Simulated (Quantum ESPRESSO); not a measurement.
# AlAs (F-43m): a volume series of phonon spectra, part 3 of 9

Wanted: mode Grüneisen parameters of AlAs and a free-energy fit over volumes.

Measurements to reproduce:
- heat capacity C_P per formula unit 45.8 J/mol/K and bulk modulus 77 GPa near room temperature (given in “High-Throughput Prediction of Finite-Temperature Properties using the Quasi-Harmonic Approximation”, 2016, arXiv:1603.06924)

Quantum ESPRESSO 7.5; DFT PBE+D3(BJ), scalar-relativistic, plane waves, GBRV ultrasoft pseudopotentials.

So far. Step 2 (A first coarse run): The start is under 0.39 GPa at this level and looks like an insulator or semiconductor on this mesh. Step 3 (Finding the static equilibrium): After the last step pw.x solved the final cell once more on a basis chosen for it, which moves the energy without moving the atoms.

### Step 4. Ground state at this cell

A tight ground state at this cell gives the energy of this member; its pressure is the stress at this cutoff, which can carry an offset from the finite basis.

Input file scf.in:

```
&control
   calculation = 'scf'
   prefix = 'x'
   outdir = './tmp'
   pseudo_dir = './pseudo'
   tprnfor = .true.
   tstress = .true.
/
&system
   ibrav = 0
   nat = 2
   ntyp = 2
   ecutwfc = 40.0
   ecutrho = 240.0
   occupations = 'fixed'
   nbnd = 6
   vdw_corr = 'grimme-d3'
   dftd3_version = 4
   dftd3_threebody = .false.
/
&electrons
   conv_thr = 1.0d-12
   mixing_beta = 0.7
   electron_maxstep = 100
/
ATOMIC_SPECIES
 Al     26.9815  Al.upf
 As     74.9216  As.upf
CELL_PARAMETERS angstrom
     0.000000000    2.835124033    2.835124033
     2.835124033    0.000000000    2.835124033
     2.835124033    2.835124033    0.000000000
ATOMIC_POSITIONS crystal
 Al     0.000000000   0.000000000   0.000000000
 As     0.250000000   0.250000000   0.250000000
K_POINTS automatic
 8 8 8 0 0 0
```

Started as:

```bash
OMP_NUM_THREADS=1 mpirun -n 4 pw.x -nk 4 -in scf.in > scf.out
```

What it wrote:

```text
[banner, memory and clock lines left out]
Program PWSCF v.7.5

     Message from routine setup:
     using ibrav=0 with symmetry is DISCOURAGED, use correct ibrav instead

     G-vector sticks info

     bravais-lattice index     =            0
     lattice parameter (alat)  =       7.5768  a.u.
     unit-cell volume          =     307.5692 (a.u.)^3
     number of atoms/cell      =            2
     number of atomic types    =            2
     number of electrons       =         8.00
     number of Kohn-Sham states=            6
     kinetic-energy cutoff     =      40.0000  Ry
     charge density cutoff     =     240.0000  Ry
     scf convergence threshold =      1.0E-12
     mixing beta               =       0.7000
     number of iterations used =            8  plain     mixing
     Exchange-correlation= SLA  PW   PBE  PBE
                           (   1   4   3   4   0   0   0)

     celldm(1)=   7.576802  celldm(2)=   0.000000  celldm(3)=   0.000000
     celldm(4)=   0.000000  celldm(5)=   0.000000  celldm(6)=   0.000000

     crystal axes: (cart. coord. in units of alat)
               a(1) = (   0.000000   0.707107   0.707107 )
               a(2) = (   0.707107   0.000000   0.707107 )
               a(3) = (   0.707107   0.707107   0.000000 )

     reciprocal axes: (cart. coord. in units 2 pi/alat)
               b(1) = ( -0.707107  0.707107  0.707107 )
               b(2) = (  0.707107 -0.707107  0.707107 )
               b(3) = (  0.707107  0.707107 -0.707107 )

     PseudoPot. # 1 for Al read from file:
     ./pseudo/Al.upf
     Pseudo is Ultrasoft + core correction, Zval =  3.0
     Using radial grid of  893 points,  3 beta functions with:
                l(1) =   0
                l(2) =   1
                l(3) =   2
     Q(r) pseudized with  8 coefficients,  rinner =    0.900   0.900   0.900
                                                       0.900   0.900

     PseudoPot. # 2 for As read from file:
     ./pseudo/As.upf
     Pseudo is Ultrasoft + core correction, Zval =  5.0
     Using radial grid of  875 points,  6 beta functions with:
                l(1) =   0
                l(2) =   0
                l(3) =   1
                l(4) =   1
                l(5) =   2
                l(6) =   2
     Q(r) pseudized with  8 coefficients,  rinner =    1.300   1.300   1.300
                                                       1.300   1.300

     atomic species   valence    mass     pseudopotential
     Al                3.00    26.98150     Al( 1.00)
     As                5.00    74.92160     As( 1.00)

     24 Sym. Ops. (no inversion) found

   Cartesian axes

     site n.     atom                  positions (alat units)
         1        Al     tau(   1) = (   0.0000000   0.0000000   0.0000000  )
         2        As     tau(   2) = (   0.3535534   0.3535534   0.3535534  )

     DFT-D3 Dispersion Correction (no 3-body):
       Reference C6 values for interpolation:

         atom   Coordination number   C6
         Al         0.000          1081.08
         Al         0.965           875.51
         Al         1.931           513.50
         Al         2.915           307.19
         As         0.000           525.90
         As         0.989           508.38
         As         1.979           482.50
         As         2.971           448.57

       Values used:

         atom   Coordination number  R0_AB[au]  C6      C8
         Al         4.194            3.789    307.19  29441.30
         As         4.247            3.461    448.57  34550.01

         Molecular C6 ( Ry / a.u.^6 ) =      1495.71

     number of k points=    29
                       cart. coord. in units 2pi/alat
        k(    1) = (   0.0000000   0.0000000   0.0000000), wk =   0.0039062
        k(    2) = (   0.0883883   0.0883883  -0.0883883), wk =   0.0312500
        k(    3) = (   0.1767767   0.1767767  -0.1767767), wk =   0.0312500
        k(    4) = (   0.2651650   0.2651650  -0.2651650), wk =   0.0312500
        k(    5) = (  -0.3535534  -0.3535534   0.3535534), wk =   0.0156250
        k(    6) = (   0.1767767   0.0000000   0.0000000), wk =   0.0234375
        k(    7) = (   0.2651650   0.0883883  -0.0883883), wk =   0.0937500
        k(    8) = (   0.3535534   0.1767767  -0.1767767), wk =   0.0937500
        k(    9) = (  -0.2651650  -0.4419417   0.4419417), wk =   0.0937500
        k(   10) = (  -0.1767767  -0.3535534   0.3535534), wk =   0.0937500
        k(   11) = (  -0.0883883  -0.2651650   0.2651650), wk =   0.0937500
        k(   12) = (   0.0000000  -0.1767767   0.1767767), wk =   0.0468750
        k(   13) = (   0.3535534   0.0000000   0.0000000), wk =   0.0234375
        k(   14) = (   0.4419417   0.0883883  -0.0883883), wk =   0.0937500
        k(   15) = (  -0.1767767  -0.5303301   0.5303301), wk =   0.0937500
        k(   16) = (  -0.0883883  -0.4419417   0.4419417), wk =   0.0937500
[...]
k(   22) = (   0.3535534   0.1767767   0.0000000), wk =   0.0937500
        k(   23) = (  -0.2651650  -0.4419417   0.6187184), wk =   0.1875000
        k(   24) = (  -0.1767767  -0.3535534   0.5303301), wk =   0.0937500
        k(   25) = (  -0.1767767  -0.5303301   0.7071068), wk =   0.0937500
        k(   26) = (  -0.0883883  -0.4419417   0.6187184), wk =   0.1875000
        k(   27) = (   0.0000000  -0.3535534   0.5303301), wk =   0.0937500
        k(   28) = (  -0.7071068   0.1767767  -0.0000000), wk =   0.0468750
        k(   29) = (  -0.7071068   0.3535534   0.0000000), wk =   0.0234375

     Dense  grid:    19339 G-vectors     FFT dimensions: (  40,  40,  40)

     Smooth grid:    10489 G-vectors     FFT dimensions: (  32,  32,  32)

     Initial potential from superposition of free atoms

     starting charge       7.9973, renormalised to       8.0000
     Starting wfcs are    8 randomized atomic wfcs

     per-process dynamical memory:    25.4 Mb

     Self-consistent Calculation

     iteration #  1     ecut=    40.00 Ry     beta= 0.70
     Davidson diagonalization with overlap
     ethr =  1.00E-02,  avg # of iterations =  2.9

     Threshold (ethr) on eigenvalues was too large:
     Diagonalizing with lowered threshold

     Davidson diagonalization with overlap
     ethr =  7.97E-04,  avg # of iterations =  1.1

     total energy              =     -47.08488850 Ry
     estimated scf accuracy    <       0.06487368 Ry

     iteration #  2     ecut=    40.00 Ry     beta= 0.70
     Davidson diagonalization with overlap
     ethr =  8.11E-04,  avg # of iterations =  2.0

     total energy              =     -47.09553169 Ry
     estimated scf accuracy    <       0.00740781 Ry

     iteration #  3     ecut=    40.00 Ry     beta= 0.70
     Davidson diagonalization with overlap
     ethr =  9.26E-05,  avg # of iterations =  2.8

     total energy              =     -47.09679538 Ry
     estimated scf accuracy    <       0.00035453 Ry

     iteration #  4     ecut=    40.00 Ry     beta= 0.70
     Davidson diagonalization with overlap
     ethr =  4.43E-06,  avg # of iterations =  4.7

     total energy              =     -47.09681629 Ry
     estimated scf accuracy    <       0.00002306 Ry

     iteration #  5     ecut=    40.00 Ry     beta= 0.70
     Davidson diagonalization with overlap
     ethr =  2.88E-07,  avg # of iterations =  2.9

     total energy              =     -47.09682561 Ry
     estimated scf accuracy    <       0.00000027 Ry

     iteration #  6     ecut=    40.00 Ry     beta= 0.70
     Davidson diagonalization with overlap
     ethr =  3.42E-09,  avg # of iterations =  6.8

     total energy              =     -47.09682730 Ry
     estimated scf accuracy    <       0.00000006 Ry

     iteration #  7     ecut=    40.00 Ry     beta= 0.70
     Davidson diagonalization with overlap
     ethr =  7.03E-10,  avg # of iterations =  2.8

     total energy              =     -47.09682730 Ry
     estimated scf accuracy    <       0.00000004 Ry

     iteration #  8     ecut=    40.00 Ry     beta= 0.70
     Davidson diagonalization with overlap
     ethr =  5.28E-10,  avg # of iterations =  2.0

     total energy              =     -47.09682731 Ry
     estimated scf accuracy    <          3.1E-10 Ry

     iteration #  9     ecut=    40.00 Ry     beta= 0.70
     Davidson diagonalization with overlap
     ethr =  3.93E-12,  avg # of iterations =  4.5

     total energy              =     -47.09682731 Ry
     estimated scf accuracy    <          6.2E-12 Ry

     iteration # 10     ecut=    40.00 Ry     beta= 0.70
     Davidson diagonalization with overlap
     ethr =  1.00E-13,  avg # of iterations =  5.4

     End of self-consistent calculation

          k = 0.0000 0.0000 0.0000 (  1363 PWs)   bands (ev):

    -7.0285   4.8333   4.8333   4.8333   6.8276   9.0969

          k = 0.0884 0.0884-0.0884 (  1315 PWs)   bands (ev):

    -6.8762   3.4000   4.6708   4.6708   7.5788   9.3807

          k = 0.1768 0.1768-0.1768 (  1329 PWs)   bands (ev):

    -6.4535   1.4426   4.3507   4.3507   7.4070   9.7271

          k = 0.2652 0.2652-0.2652 (  1314 PWs)   bands (ev):

    -5.9065  -0.1041   4.0955   4.0955   7.0653   9.6187

          k =-0.3536-0.3536 0.3536 (  1308 PWs)   bands (ev):

    -5.6142  -0.7390   4.0029   4.0029   6.9362   9.5039

          k = 0.1768 0.0000 0.0000 (  1315 PWs)   bands (ev):

    -6.8250   3.4452   4.3322   4.3322   8.2459   8.4579

          k = 0.2652 0.0884-0.0884 (  1325 PWs)   bands (ev):

    -6.4901   1.9478   3.9454   3.9824   8.1540   8.9369

          k = 0.3536 0.1768-0.1768 (  1306 PWs)   bands (ev):

    -5.9704   0.3771   3.5072   3.7222   7.8657   9.3629

          k =-0.2652-0.4419 0.4419 (  1314 PWs)   bands (ev):

    -5.5536  -0.5554   3.1287   3.7325   7.7255   9.2941

          k =-0.1768-0.3536 0.3536 (  1311 PWs)   bands (ev):

    -5.6552  -0.3438   2.9889   3.9651   7.8261   9.4430

          k =-0.0884-0.2652 0.2652 (  1327 PWs)   bands (ev):

    -6.1559   0.8603   3.1631   4.3386   8.1207   9.8573

          k = 0.0000-0.1768 0.1768 (  1321 PWs)   bands (ev):

    -6.6323   2.3786   3.7735   4.6659   8.2305   9.2662

          k = 0.3536 0.0000 0.0000 (  1331 PWs)   bands (ev):

    -6.2549   1.6137   3.4863   3.4863   7.4005   8.5867

          k = 0.4419 0.0884-0.0884 (  1307 PWs)   bands (ev):

    -5.8164   0.5961   2.8677   3.2145   7.3408   8.5843

          k =-0.1768-0.5303 0.5303 (  1314 PWs)   bands (ev):

    -5.3843  -0.2194   2.1024   3.2127   7.3856   9.9803

          k =-0.0884-0.4419 0.4419 (  1314 PWs)   bands (ev):

    -5.3221  -0.2981   1.6882   3.4783   7.6745  10.6931

          k = 0.0000-0.3536 0.3536 (  1312 PWs)   bands (ev):

[...]
k = 0.5303-0.0000 0.0000 (  1303 PWs)   bands (ev):

[...]
k =-0.0884-0.6187 0.6187 (  1312 PWs)   bands (ev):

[...]
k = 0.0000-0.5303 0.5303 (  1306 PWs)   bands (ev):

[...]
k =-0.7071 0.0000 0.0000 (  1298 PWs)   bands (ev):

[...]
k = 0.3536 0.1768 0.0000 (  1322 PWs)   bands (ev):

[...]
k =-0.2652-0.4419 0.6187 (  1313 PWs)   bands (ev):

[...]
k =-0.1768-0.3536 0.5303 (  1316 PWs)   bands (ev):

[...]
k =-0.1768-0.5303 0.7071 (  1314 PWs)   bands (ev):

    -5.4151   0.0105   2.2753   2.7905   7.6371   8.5270

          k =-0.0884-0.4419 0.6187 (  1305 PWs)   bands (ev):

    -5.1415  -0.2833   1.6302   2.6269   8.0424   9.9238

          k = 0.0000-0.3536 0.5303 (  1318 PWs)   bands (ev):

    -5.2390  -0.1637   1.4864   2.9432   8.4943  10.0960

          k =-0.7071 0.1768-0.0000 (  1302 PWs)   bands (ev):

    -5.0502  -0.4560   2.1389   2.2892   7.3322   8.2117

          k =-0.7071 0.3536 0.0000 (  1316 PWs)   bands (ev):

    -5.0339  -0.2672   1.6614   2.0049   9.1664  10.4301

     highest occupied, lowest unoccupied level (ev):     4.8333    6.2714

!    total energy              =     -47.09682731 Ry
     estimated scf accuracy    <          5.8E-13 Ry

     The total energy is the sum of the following terms:
     one-electron contribution =       3.99940053 Ry
     hartree contribution      =       1.63894049 Ry
     xc contribution           =     -35.89553935 Ry
     ewald contribution        =     -16.79325842 Ry
     DFT-D3 Dispersion         =      -0.04637056 Ry

     convergence has been achieved in  10 iterations

     Forces acting on atoms (cartesian axes, Ry/au):

     atom    1 type  1   force =    -0.00000000    0.00000000    0.00000000
     atom    2 type  2   force =     0.00000000   -0.00000000   -0.00000000

     Total force =     0.000000     Total SCF correction =     0.000000

     Computing stress (Cartesian axis) and pressure

          total   stress  (Ry/bohr**3)                   (kbar)     P=        0.01
   0.00000006   0.00000000   0.00000000            0.01        0.00        0.00
  -0.00000000   0.00000006  -0.00000000           -0.00        0.01       -0.00
   0.00000000  -0.00000000   0.00000006            0.00       -0.00        0.01

     XML data file, charge density, pseudopotentials, collected wavefunctions
```

The job ended after 4.3 s (4 MPI ranks of Arm Neoverse N1, shared host).

On a basis chosen for the relaxed cell the pressure is 0.001 GPa, small enough for phonons.

### Step 5. Ph1.000 field d3hess

Input file d3hess.in:

```
&input
   prefix = 'x'
   outdir = './tmp'
   step = 0.001
/
```

Started as:

```bash
d3hess.x -in d3hess.in > d3hess.out
```

What it wrote:

```text
[banner, memory and clock lines left out]
Program d3hess v.7.5

     ./tmp/x.save/

     IMPORTANT: XC functional enforced from input :
     Exchange-correlation= PBE
                           (   1   4   3   4   0   0   0)
     Any further DFT definition will be discarded
     Please, verify this is what you really want

     G-vector sticks info

     Differentiation step:           0.001000000000
     DFT-D3 version:    4
     DFT-D3 threebody: F
     Using a general (and memory consuming) algorithm for any q

 |G(force)| =   1.0248227960146681E-002  supercell gradient
 |G(force)| =   1.9305005174552610E-008  supercell gradient for atoms in the unit cell
 |G(force)| =   1.9305005174552610E-008  unit cell gradient

     Number of images for CN:    7   7   7

     Number of images for VdW:   16  16  16

     DFT-D3 dispersion forces in the unit cell:
     atom    1 type  1   force =     0.00000001    0.00000001    0.00000001
     atom    2 type  2   force =    -0.00000001   -0.00000001   -0.00000001

     Number of cells replicated along each semiaxis:   16  16  16

     Number of cells used for Hessian allocations:   16  16  16
     Number of cells in the supercell (Hessian):     35937
     Number of atoms in the supercell (Hessian):     71874
     Hessian allocation dimensions:   1293732

     Three body terms in DFT-D3 disabled for Hessian calculation
     Displacement step:    1   1  -1

 |G(force)| =   1.2698348404076921E-002  supercell gradient
 |G(force)| =   7.2580207492877582E-008  supercell gradient for atoms in the unit cell
 |G(force)| =   7.2580207492877582E-008  unit cell gradient
     Displacement step:    1   1   1

 |G(force)| =   1.2698495899720004E-002  supercell gradient
 |G(force)| =   5.9689391669417670E-008  supercell gradient for atoms in the unit cell
 |G(force)| =   5.9689391669417670E-008  unit cell gradient
 |H(unit cell)| =   1.1939984690231677E-007
     Displacement step:    1   2  -1

 |G(force)| =   1.2698348404076902E-002  supercell gradient
 |G(force)| =   7.2580207493384623E-008  supercell gradient for atoms in the unit cell
 |G(force)| =   7.2580207493384623E-008  unit cell gradient
     Displacement step:    1   2   1

 |G(force)| =   1.2698495899720042E-002  supercell gradient
 |G(force)| =   5.9689391668922566E-008  supercell gradient for atoms in the unit cell
 |G(force)| =   5.9689391668922566E-008  unit cell gradient
 |H(unit cell)| =   1.1939984690105112E-007
     Displacement step:    1   3  -1

 |G(force)| =   1.2698348404076848E-002  supercell gradient
 |G(force)| =   7.2580207493634644E-008  supercell gradient for atoms in the unit cell
 |G(force)| =   7.2580207493634644E-008  unit cell gradient
     Displacement step:    1   3   1

 |G(force)| =   1.2698495899720035E-002  supercell gradient
 |G(force)| =   5.9689391668206281E-008  supercell gradient for atoms in the unit cell
 |G(force)| =   5.9689391668206281E-008  unit cell gradient
 |H(unit cell)| =   1.1939984690080151E-007
     Displacement step:    2   1  -1

 |G(force)| =   1.0248626656053965E-002  supercell gradient
 |G(force)| =   3.9053060855475515E-008  supercell gradient for atoms in the unit cell
 |G(force)| =   3.9053060855475515E-008  unit cell gradient
     Displacement step:    2   1   1

 |G(force)| =   1.0247894181177457E-002  supercell gradient
 |G(force)| =   6.4813823006786197E-008  supercell gradient for atoms in the unit cell
 |G(force)| =   6.4813823006786197E-008  unit cell gradient
 |H(unit cell)| =   9.0997131601736656E-008
     Displacement step:    2   2  -1

 |G(force)| =   1.0248626656053913E-002  supercell gradient
 |G(force)| =   3.9053060856231300E-008  supercell gradient for atoms in the unit cell
 |G(force)| =   3.9053060856231300E-008  unit cell gradient
     Displacement step:    2   2   1

 |G(force)| =   1.0247894181177390E-002  supercell gradient
 |G(force)| =   6.4813823010148494E-008  supercell gradient for atoms in the unit cell
 |G(force)| =   6.4813823010148494E-008  unit cell gradient
 |H(unit cell)| =   9.0997131606411457E-008
     Displacement step:    2   3  -1

 |G(force)| =   1.0248626656053788E-002  supercell gradient
 |G(force)| =   3.9053060853536445E-008  supercell gradient for atoms in the unit cell
 |G(force)| =   3.9053060853536445E-008  unit cell gradient
     Displacement step:    2   3   1

 |G(force)| =   1.0247894181177445E-002  supercell gradient
 |G(force)| =   6.4813823008003277E-008  supercell gradient for atoms in the unit cell
 |G(force)| =   6.4813823008003277E-008  unit cell gradient
 |H(unit cell)| =   9.0997131600826625E-008

     Writing Hessian on file: ./tmp/x.hess
```

Wall time 2.5 s (1 thread).

(Part 3 of 9 ends here.)

[Logs are printed without paths, hosts, clocks, repeated set-up lines and the standing remarks that a program may print on its own settings, such as how far it seeks lower states.]

[Hosts, paths, dates, database ids (printed as entryN), source tags and the programs' standing remarks are cut or masked in the printed files.]

[A step with changed settings may run another functional than the one named; its input shows which.]

[Of the runs on displaced cells, only some may be shown.]
